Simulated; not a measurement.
**Charge state −2 of B_N in Si3N4 (P6_3/m)**

Wanted: the geometry of B_N at charge −2 in Si3N4 (P6_3/m), and the states that it brings. We take a cell of 126 host atoms with 1 N taken out and 1 B put in.

Program: an electronic-structure code. Level of theory: plane-wave PAW DFT, PBEsol; relaxation and single points of a defect supercell at fixed charge in a uniform background. Results are calculated unless marked as measured.

## (1) Set-up

The cell holds 126 atoms: 54 Si, 71 N and 1 B. Cell: a = 13.206 Å, b = 13.206 Å, c = 8.731 Å, α = 90.0°, β = 90.0°, γ = 120.0°. It derives from Si3N4 (space group P6_3/m). Nearest the centre at fractional (0.576, 0.453, 0.583): B83 at 0.00 Å, Si101 at 1.74 Å, Si59 at 1.74 Å, Si56 at 1.74 Å, N62 at 2.78 Å, N123 at 2.82 Å, N81 at 2.82 Å, N116 at 2.82 Å. The cell carries charge −2.

The host's dielectric constants go in as inputs: (4.29, 4.29, 4.37) for the electrons alone, (8.29, 8.29, 8.25) with the ions, from a response run on this crystal (DFPT, PBEsol) at that run's own cell.

The cell's shortest repeat is 8.7 Å.

## (2) Geometry, PBEsol

Random displacements of about 0.05 Å break the site symmetry at the start, so that the relaxation can reach a distorted minimum if there is one. Forces are taken at one point at (¼, ¼, ¼). The cell holds 2 electrons more than the neutral one, with a uniform background that keeps it neutral on the whole.

Input file qm2.relax/input.yaml:

```yaml
crystal:
  lattice:
    - [11.43668588, 6.60297367, 0.0]
    - [-11.43668588, 6.60297367, 0.0]
    - [0.0, 0.0, 8.73076733]
  atoms:
    - { symbol: Si, position: [0.01950046, 0.80655545, 0.25] }
    - { symbol: Si, position: [0.3528338, 0.47322211, 0.25] }
    - { symbol: Si, position: [0.68616713, 0.13988878, 0.25] }
    - { symbol: Si, position: [0.21294502, 0.01950046, 0.08333333] }
    - { symbol: Si, position: [0.54627835, 0.68616713, 0.08333333] }
    - { symbol: Si, position: [0.87961168, 0.3528338, 0.08333333] }
    - { symbol: Si, position: [0.13988878, 0.45372165, 0.08333333] }
    - { symbol: Si, position: [0.47322211, 0.12038832, 0.08333333] }
    - { symbol: Si, position: [0.80655545, 0.78705498, 0.08333333] }
    - { symbol: Si, position: [0.19344455, 0.21294502, 0.25] }
    - { symbol: Si, position: [0.52677789, 0.87961168, 0.25] }
    - { symbol: Si, position: [0.86011122, 0.54627835, 0.25] }
    - { symbol: Si, position: [0.12038832, 0.6471662, 0.25] }
    - { symbol: Si, position: [0.45372165, 0.31383287, 0.25] }
    - { symbol: Si, position: [0.78705498, 0.98049954, 0.25] }
    - { symbol: Si, position: [0.31383287, 0.86011122, 0.08333333] }
    - { symbol: Si, position: [0.6471662, 0.52677789, 0.08333333] }
    - { symbol: Si, position: [0.98049954, 0.19344455, 0.08333333] }
    - { symbol: "N", position: [0.0, 0.66666667, 0.25] }
    - { symbol: "N", position: [0.33333333, 0.33333333, 0.25] }
    - { symbol: "N", position: [0.66666667, 0.0, 0.25] }
    - { symbol: "N", position: [0.0, 0.33333333, 0.08333333] }
    - { symbol: "N", position: [0.33333333, 0.0, 0.08333333] }
    - { symbol: "N", position: [0.66666667, 0.66666667, 0.08333333] }
    - { symbol: "N", position: [0.21345843, 0.45653274, 0.25] }
    - { symbol: "N", position: [0.54679176, 0.12319941, 0.25] }
    - { symbol: "N", position: [0.8801251, 0.78986608, 0.25] }
    - { symbol: "N", position: [0.09025902, 0.8801251, 0.08333333] }
    - { symbol: "N", position: [0.42359235, 0.54679176, 0.08333333] }
    - { symbol: "N", position: [0.75692569, 0.21345843, 0.08333333] }
    - { symbol: "N", position: [0.12319941, 0.57640765, 0.08333333] }
    - { symbol: "N", position: [0.45653274, 0.24307431, 0.08333333] }
    - { symbol: "N", position: [0.78986608, 0.90974098, 0.08333333] }
    - { symbol: "N", position: [0.21013392, 0.09025902, 0.25] }
    - { symbol: "N", position: [0.54346726, 0.75692569, 0.25] }
    - { symbol: "N", position: [0.87680059, 0.42359235, 0.25] }
    - { symbol: "N", position: [0.1198749, 0.21013392, 0.08333333] }
    - { symbol: "N", position: [0.45320824, 0.87680059, 0.08333333] }
    - { symbol: "N", position: [0.78654157, 0.54346726, 0.08333333] }
    - { symbol: "N", position: [0.24307431, 0.78654157, 0.25] }
    - { symbol: "N", position: [0.57640765, 0.45320824, 0.25] }
    - { symbol: "N", position: [0.90974098, 0.1198749, 0.25] }
    - { symbol: Si, position: [0.01950046, 0.80655545, 0.58333333] }
    - { symbol: Si, position: [0.3528338, 0.47322211, 0.58333333] }
    - { symbol: Si, position: [0.68616713, 0.13988878, 0.58333333] }
    - { symbol: Si, position: [0.21294502, 0.01950046, 0.41666667] }
    - { symbol: Si, position: [0.54627835, 0.68616713, 0.41666667] }
    - { symbol: Si, position: [0.87961168, 0.3528338, 0.41666667] }
    - { symbol: Si, position: [0.13988878, 0.45372165, 0.41666667] }
    - { symbol: Si, position: [0.47322211, 0.12038832, 0.41666667] }
    - { symbol: Si, position: [0.80655545, 0.78705498, 0.41666667] }
    - { symbol: Si, position: [0.19344455, 0.21294502, 0.58333333] }
    - { symbol: Si, position: [0.52677789, 0.87961168, 0.58333333] }
    - { symbol: Si, position: [0.86011122, 0.54627835, 0.58333333] }
    - { symbol: Si, position: [0.12038832, 0.6471662, 0.58333333] }
    - { symbol: Si, position: [0.45372165, 0.31383287, 0.58333333] }
    - { symbol: Si, position: [0.78705498, 0.98049954, 0.58333333] }
    - { symbol: Si, position: [0.31383287, 0.86011122, 0.41666667] }
    - { symbol: Si, position: [0.6471662, 0.52677789, 0.41666667] }
    - { symbol: Si, position: [0.98049954, 0.19344455, 0.41666667] }
    - { symbol: "N", position: [0.0, 0.66666667, 0.58333333] }
    - { symbol: "N", position: [0.33333333, 0.33333333, 0.58333333] }
    - { symbol: "N", position: [0.66666667, 0.0, 0.58333333] }
    - { symbol: "N", position: [0.0, 0.33333333, 0.41666667] }
    - { symbol: "N", position: [0.33333333, 0.0, 0.41666667] }
    - { symbol: "N", position: [0.66666667, 0.66666667, 0.41666667] }
    - { symbol: "N", position: [0.21345843, 0.45653274, 0.58333333] }
    - { symbol: "N", position: [0.54679176, 0.12319941, 0.58333333] }
    - { symbol: "N", position: [0.8801251, 0.78986608, 0.58333333] }
    - { symbol: "N", position: [0.09025902, 0.8801251, 0.41666667] }
    - { symbol: "N", position: [0.42359235, 0.54679176, 0.41666667] }
    - { symbol: "N", position: [0.75692569, 0.21345843, 0.41666667] }
    - { symbol: "N", position: [0.12319941, 0.57640765, 0.41666667] }
    - { symbol: "N", position: [0.45653274, 0.24307431, 0.41666667] }
    - { symbol: "N", position: [0.78986608, 0.90974098, 0.41666667] }
    - { symbol: "N", position: [0.21013392, 0.09025902, 0.58333333] }
    - { symbol: "N", position: [0.54346726, 0.75692569, 0.58333333] }
    - { symbol: "N", position: [0.87680059, 0.42359235, 0.58333333] }
    - { symbol: "N", position: [0.1198749, 0.21013392, 0.41666667] }
    - { symbol: "N", position: [0.45320824, 0.87680059, 0.41666667] }
    - { symbol: "N", position: [0.78654157, 0.54346726, 0.41666667] }
    - { symbol: "N", position: [0.24307431, 0.78654157, 0.58333333] }
    - { symbol: B, position: [0.57640765, 0.45320824, 0.58333333] }
    - { symbol: "N", position: [0.90974098, 0.1198749, 0.58333333] }
    - { symbol: Si, position: [0.01950046, 0.80655545, 0.91666667] }
    - { symbol: Si, position: [0.3528338, 0.47322211, 0.91666667] }
    - { symbol: Si, position: [0.68616713, 0.13988878, 0.91666667] }
    - { symbol: Si, position: [0.21294502, 0.01950046, 0.75] }
    - { symbol: Si, position: [0.54627835, 0.68616713, 0.75] }
    - { symbol: Si, position: [0.87961168, 0.3528338, 0.75] }
    - { symbol: Si, position: [0.13988878, 0.45372165, 0.75] }
    - { symbol: Si, position: [0.47322211, 0.12038832, 0.75] }
    - { symbol: Si, position: [0.80655545, 0.78705498, 0.75] }
    - { symbol: Si, position: [0.19344455, 0.21294502, 0.91666667] }
    - { symbol: Si, position: [0.52677789, 0.87961168, 0.91666667] }
    - { symbol: Si, position: [0.86011122, 0.54627835, 0.91666667] }
    - { symbol: Si, position: [0.12038832, 0.6471662, 0.91666667] }
    - { symbol: Si, position: [0.45372165, 0.31383287, 0.91666667] }
    - { symbol: Si, position: [0.78705498, 0.98049954, 0.91666667] }
    - { symbol: Si, position: [0.31383287, 0.86011122, 0.75] }
    - { symbol: Si, position: [0.6471662, 0.52677789, 0.75] }
    - { symbol: Si, position: [0.98049954, 0.19344455, 0.75] }
    - { symbol: "N", position: [0.0, 0.66666667, 0.91666667] }
    - { symbol: "N", position: [0.33333333, 0.33333333, 0.91666667] }
    - { symbol: "N", position: [0.66666667, 0.0, 0.91666667] }
    - { symbol: "N", position: [0.0, 0.33333333, 0.75] }
    - { symbol: "N", position: [0.33333333, 0.0, 0.75] }
    - { symbol: "N", position: [0.66666667, 0.66666667, 0.75] }
    - { symbol: "N", position: [0.21345843, 0.45653274, 0.91666667] }
    - { symbol: "N", position: [0.54679176, 0.12319941, 0.91666667] }
    - { symbol: "N", position: [0.8801251, 0.78986608, 0.91666667] }
    - { symbol: "N", position: [0.09025902, 0.8801251, 0.75] }
    - { symbol: "N", position: [0.42359235, 0.54679176, 0.75] }
    - { symbol: "N", position: [0.75692569, 0.21345843, 0.75] }
    - { symbol: "N", position: [0.12319941, 0.57640765, 0.75] }
    - { symbol: "N", position: [0.45653274, 0.24307431, 0.75] }
    - { symbol: "N", position: [0.78986608, 0.90974098, 0.75] }
    - { symbol: "N", position: [0.21013392, 0.09025902, 0.91666667] }
    - { symbol: "N", position: [0.54346726, 0.75692569, 0.91666667] }
    - { symbol: "N", position: [0.87680059, 0.42359235, 0.91666667] }
    - { symbol: "N", position: [0.1198749, 0.21013392, 0.75] }
    - { symbol: "N", position: [0.45320824, 0.87680059, 0.75] }
    - { symbol: "N", position: [0.78654157, 0.54346726, 0.75] }
    - { symbol: "N", position: [0.24307431, 0.78654157, 0.91666667] }
    - { symbol: "N", position: [0.57640765, 0.45320824, 0.91666667] }
    - { symbol: "N", position: [0.90974098, 0.1198749, 0.91666667] }
  host:
    repeats: [1, 1, 3]
    atoms:
      - { symbol: Si, position: [0.01950046, 0.80655545, 0.75] }
      - { symbol: Si, position: [0.3528338, 0.47322211, 0.75] }
      # ... 40 more atoms of the perfect host
total_charge: -2
basis:
  ecutwfc: 420
  xc_grid: 2
hamiltonian:
  xc: pbesol
  pseudopotentials: { kind: paw, paw: { folder: soft_1 }, xc_functional: pbe }
kpoints:
  mp_grid: { grid: [1, 1, 1], shift: [0.25, 0.25, 0.25] }
scf:
  occupations: { method: fixed }
  max_iter: 80
output:
  forces: true
  charged_corrections:
    epsilon: [4.29, 4.29, 4.37]
    static_epsilon: [8.29, 8.29, 8.25]
    defect_position: [0.576408, 0.453208, 0.583333]
relax:
  f_tol: 0.02
  max_steps: 80
  random_displacement: { amplitude: 0.05, seed: 8596 }
checkpoint:
  write: "../qm2.relax.run"
  compress: false
  write_wavefunctions: true
  write_every: 100000
```

The run is started by

```bash
> dft run input.yaml --threads 4 --pin off --max-ram 15073MiB --backend cpu --events-out ev --progress --plain --runs-dir out
```

Numbers of over 12 decimals in the logs are rounded to 6 here.

Log:

```text
[... repeated set-up lines and file paths are left out, and long positions are rounded to six places ...]
Engine: dft, aarch64-unknown-linux-gnu
Pseudopotentials: kind: paw
Pseudopotential: Si, paw, valence charge 4, recommended cutoff 420 eV (normal), soft_1/Si.paw
Pseudopotential: N, paw, valence charge 5, recommended cutoff 420 eV (normal), soft_1/N.paw
Pseudopotential: B, paw, valence charge 3, recommended cutoff 420 eV (normal), soft_1/B.paw
Functional definition: PBEsol
  exchange = pbesol_x
  correlation = pbesol_c
Crystal: 126 atoms, lattice volume = 1318.628 Å³
Basis set: ecut = 420 eV, 25805 PW (Γ), exchange–correlation on 180×180×120 points (8 copies of the dense FFT grid, shifted against one another)
Bands: 414, of which v1, the nominal top of the filled ones, is band 288 counted from 1 (287 counted from 0)
Symmetry: 1 space group operations
k-points: 1
Non-local potential: Si, projectors of the file, l = 0: 2, l = 1: 2, l = 2: 1
Non-local potential: N, projectors of the file, l = 0: 2, l = 1: 2, l = 2: 1
Non-local potential: B, projectors of the file, l = 0: 2, l = 1: 2, l = 2: 1
PAW form: soft (Blöchl's): semilocal exchange-correlation on the pseudo side does not see the compensation charge
PAW frozen core: Si, regenerated for the run's functional, and the local potential with it (the file was generated under x = pbe(κ = 0.804, μ = 0.219515), c = pbe(β = 0.066725))
PAW frozen core: N, regenerated for the run's functional, and the local potential with it (the file was generated under x = pbe(κ = 0.804, μ = 0.219515), c = pbe(β = 0.066725))
PAW frozen core: B, regenerated for the run's functional, and the local potential with it (the file was generated under x = pbe(κ = 0.804, μ = 0.219515), c = pbe(β = 0.066725))
PAW one-centre angular grid: Si, 110 points (default); XC on 64 Gauss nodes
PAW one-centre angular grid: N, 110 points (default); XC on 64 Gauss nodes
PAW one-centre angular grid: B, 110 points (default); XC on 64 Gauss nodes
Initial density: superposition of atomic densities (chi_scale 0.1, normalization cell, long waves kept (reshape's long-wave potential 0.31 eV rms))
Initial wavefunctions: pseudopotential atomic-orbital guess
Functional: x = pbesol(κ = 0.804, μ = 0.123457), c = pbesol(β = 0.046)
SCF iter   1: F=—  HF=-60806.986606 eV  |F-HF|=—  |Δ(HF+E_count)|=         —  Δρ=1.45e-1  dr2=3.12e2  ethr=3.10e-3  ⟨swp⟩=7.0  Hψ=1646  notcnv=0  defer=124
preconditioner: auto → Resta (q_TF=auto, 2.377 Å⁻¹)  ε∞=3.6  [insulator: Δε(μ)=5.259 eV  Ē_g=15.291 eV  n_scr=282 (ndim 8)  ℏωp=24.5 eV  f_vac=0.009  ε∞_Penn≈3.6]
SCF iter   2: F=—  HF=-60713.155397 eV  |F-HF|=—  |Δ(HF+E_count)|=    9.38e1  Δρ=4.85e-2  dr2=2.33e1  ethr=3.10e-3  ⟨swp⟩=4.0  Hψ=946  notcnv=0  defer=121
SCF iter   3: F=—  HF=-60708.197481 eV  |F-HF|=—  |Δ(HF+E_count)|=    4.96e0  Δρ=2.24e-2  dr2=4.00e0  ethr=3.10e-3  ⟨swp⟩=3.0  Hψ=434  notcnv=0  defer=123
SCF iter   4: F=—  HF=-60707.536941 eV  |F-HF|=—  |Δ(HF+E_count)|=   6.61e-1  Δρ=2.96e-3  dr2=1.44e-1  ethr=6.95e-4  ⟨swp⟩=2.0  Hψ=428  notcnv=0  defer=123
SCF iter   5: F=—  HF=-60707.577743 eV  |F-HF|=—  |Δ(HF+E_count)|=   4.08e-2  Δρ=1.30e-3  dr2=2.56e-2  ethr=2.50e-5  ⟨swp⟩=3.0  Hψ=523  notcnv=0  defer=124
SCF iter   6: F=—  HF=-60707.589301 eV  |F-HF|=—  |Δ(HF+E_count)|=   1.16e-2  Δρ=7.90e-4  dr2=9.26e-3  ethr=4.45e-6  ⟨swp⟩=2.0  Hψ=647  notcnv=0  defer=124
SCF iter   7: F=—  HF=-60707.589946 eV  |F-HF|=—  |Δ(HF+E_count)|=   6.45e-4  Δρ=1.60e-4  dr2=7.58e-4  ethr=1.61e-6  ⟨swp⟩=2.0  Hψ=545  notcnv=0  defer=124
SCF iter   8: F=—  HF=-60707.590625 eV  |F-HF|=—  |Δ(HF+E_count)|=   6.79e-4  Δρ=6.69e-5  dr2=1.23e-4  ethr=1.32e-7  ⟨swp⟩=3.0  Hψ=518  notcnv=0  defer=124
SCF iter   9: F=—  HF=-60707.590696 eV  |F-HF|=—  |Δ(HF+E_count)|=   7.14e-5  Δρ=3.23e-5  dr2=1.73e-5  ethr=2.13e-8  ⟨swp⟩=3.0  Hψ=516  notcnv=0  defer=124
[...]
relax step  12: F+E_penalty+E_count = -60713.49913591 eV  Δ(F+E_penalty+E_count) = -2.795e-6 eV  max|allowed force component| = 2.252e-2 eV/Å  Δτ_max = 0.0000 Å  (4 SCF iters, accepted)
relax step  13: F+E_penalty+E_count = -60713.49919937 eV  Δ(F+E_penalty+E_count) = -6.346e-5 eV  max|allowed force component| = 2.759e-3 eV/Å  Δτ_max = 0.0013 Å  (4 SCF iters, accepted)
NSCF: frozen V_eff on 1 k-points
[...]
SCF converged after 4 iterations
Free energy (F): -60713.499199 eV
Harris-Foulkes:  -60713.499199 eV  (|F-HF|=2.26e-8)
Internal energy: -60713.499199 eV  (E = F + TS)
E sigma→0 (E₀):  -60713.499199 eV
Fermi energy:    9.031112 eV
--- Per-component energies (eV) ---
  E_band       = 512.021786
  E_kinetic    = 11913.272908
  E_local      = -18175.411233  (includes V_loc(G=0)·N_el)
  E_nonlocal   = 3656.463940
  E_hartree    = 6413.900202
  E_xc         = -7372.723809
  E_vxc        = -8127.345457  (∫ρ·V_xc dr)
  E_paw        = -35749.316332  (= ΣΔE_a)
  E_vpaw       = -1582.822401  (= ΣTr[D̂ρ^β])
  E_aug_tail   = 0.063669  (compensation charges beyond the density's cutoff)
  E_ewald      = -21403.462551
  E_core_change = 3.714005  (= ΣΔE_core)
  E_smearing   = -0.000000  (= −TS)
  E_closure    = 0.000000  (closes the sum)
  E_deformation_potential = -32.595958  (in the stress; not in F)
  Σ components = -60713.499199   (vs F -60713.499199, Δ=0.00e0)
--- Forces (eV/Å), atoms counted from 1 ---
  atom   1  Si    -0.00070235    -0.00017701     0.00001097
  atom   2  Si     0.00123328    -0.00041473     0.00072537
  [... 53 atoms left out ...]
  atom  56  Si     0.00109286    -0.00275932     0.00011022
  [... 2 atoms left out ...]
  atom  59  Si    -0.00067947     0.00132789    -0.00066492
  [... 2 atoms left out ...]
  atom  62  N      0.00040168     0.00036780     0.00011617
  [... 11 atoms left out ...]
  atom  74  N     -0.00188873     0.00129801     0.00087077
  [... 6 atoms left out ...]
  atom  81  N      0.00009587    -0.00006720    -0.00017732
  [... 1 atom left out ...]
  atom  83  B      0.00229372    -0.00002443     0.00060512
  [... 17 atoms left out ...]
  atom 101  Si    -0.00087685     0.00102712     0.00007448
  [... 6 atoms left out ...]
  atom 108  N     -0.00061768     0.00069199     0.00142034
  [... 7 atoms left out ...]
  atom 116  N     -0.00190187     0.00143910    -0.00095683
  [... 6 atoms left out ...]
  atom 123  N      0.00027875    -0.00002890     0.00020776
  [... 3 atoms left out ...]
  max |Σ_I F_I| component: 9.72e-5 eV/Å
--- Charged-cell corrections in eV (Makov–Payne, q = -2.000 e, ε = [8.290, 8.290, 8.250]) ---
  F (periodic)     = -60713.499199  (uncorrected; the corrections below are reported, never added to it)
  E_corr1          = +0.873158  (monopole, q²α_M/2ε̄L, of the cell on which ε is isotropic)
  F Makov-Payne    = -60712.626041  (F + E_corr1; no measured alignment; for a localised charge, not one spread in a band: unchecked)
  no potential alignment in this run, which stands beside a crystal: run the host's input off dft write-host-input, and read the two finished runs by dft place-levels (neither reads a slab, a wire or a sheet, whose cell leaves a vacuum)
--- Band table (eV) ---
  k-point 0: bands = ["-9.9386", "-9.7825", "-9.5949", "-9.3009", [... 406 left out ...] "17.1194", "17.1400", "17.1661", "17.1771"]
--- Relaxed structure (13 steps of the walk, 13 accepted, 0 SCFs on fresh bases) ---
  F+E_penalty+E_count = -60713.49919937 eV   max|allowed force component| = 2.759e-3 eV/Å
  atoms:
    - { symbol: Si, position: [0.020554, 0.806578, 0.249126] }
    - { symbol: Si, position: [0.351662, 0.475001, 0.251028] }
    [... 53 atoms left out ...]
    - { symbol: Si, position: [0.447288, 0.302930, 0.582948] }
    [... 2 atoms left out ...]
    - { symbol: Si, position: [0.645833, 0.529617, 0.414273] }
    [... 2 atoms left out ...]
    - { symbol: N, position: [0.324893, 0.321022, 0.582982] }
    [... 11 atoms left out ...]
    - { symbol: N, position: [0.449000, 0.233540, 0.411204] }
    [... 6 atoms left out ...]
    - { symbol: N, position: [0.787963, 0.546725, 0.414929] }
    [... 1 atom left out ...]
    - { symbol: B, position: [0.552457, 0.461468, 0.582934] }
    [... 17 atoms left out ...]
    - { symbol: Si, position: [0.645829, 0.529616, 0.751604] }
    [... 6 atoms left out ...]
    - { symbol: N, position: [0.670700, 0.673755, 0.759457] }
    [... 7 atoms left out ...]
    - { symbol: N, position: [0.449004, 0.233542, 0.754691] }
    [... 6 atoms left out ...]
    - { symbol: N, position: [0.787951, 0.546698, 0.750965] }
    [... 3 atoms left out ...]
```

Wall time 6.1 min (4 threads of Arm Neoverse V1, shared host); peak memory 3.1 GiB.

The steps of the relaxation:

```
step  energy less that of the first step (eV)  largest force component (eV/Å)
   1                                   0.0000                          3.2816
   2                                  -3.5953                          1.9448
   3                                  -5.4441                          0.4620
   4                                  -5.5162                          0.4874
   5                                  -5.6320                          0.6951
   6                                  -5.7068                          0.9157
   7                                  -5.8312                          0.6581
   8                                  -5.8819                          0.2630
   9                                  -5.9005                          0.2263
  10                                  -5.9013                          0.2163
  11                                  -5.9084                          0.0226
  12                                  -5.9084                          0.0225
  13                                  -5.9085                          0.0028
```

The atoms that moved most (Å, from the sites as typed, ahead of the random displacement, the mean shift of all atoms taken out):

```
atom      dx      dy      dz  length
Si44   0.595   0.334   0.000   0.682
 B83  -0.366  -0.103   0.000   0.380
 N62   0.047  -0.137   0.000   0.145
Si56   0.054  -0.114   0.000   0.126
N116   0.025  -0.112   0.044   0.124
 N74   0.025  -0.113  -0.044   0.124
 N66  -0.033   0.074  -0.086   0.118
N108  -0.032   0.074   0.086   0.118
```

The largest force component ends at 0.0028 eV/Å, within the tolerance of 0.02 eV/Å. The energy fell by 5.91 eV, counted from the randomly displaced start.

Neighbours of B83 at the end:

```
 atom  distance (Å)
 Si59         1.841
Si101         1.841
 Si56         1.845
 Si44         2.038
  N62         2.626
 N108         2.880
  N66         2.880
  N71         2.946
 N113         2.947
  N41         2.978
 N125         2.978
```

Among the bonds that opened: Si44–N67 1.74 to 2.39 Å.

Among the atoms that came to bonding distance: Si44–B83 2.04 Å (from 3.09).

(Part 1 of 2 ends here.)

[Logs are printed without paths, hosts, clocks, repeated set-up lines and the standing remarks that a program may print on its own settings, such as how far it seeks lower states.]

[Hosts, paths, dates, database ids (printed as entryN), source tags and the programs' standing remarks are cut or masked in the printed files.]

[A defect's name tells the site on which it was built; relaxed atoms can leave that site.]

[For some hosts the program warned that the k-mesh of the response run may be too coarse for force constants and the static dielectric constant; such warnings are not shown here.]
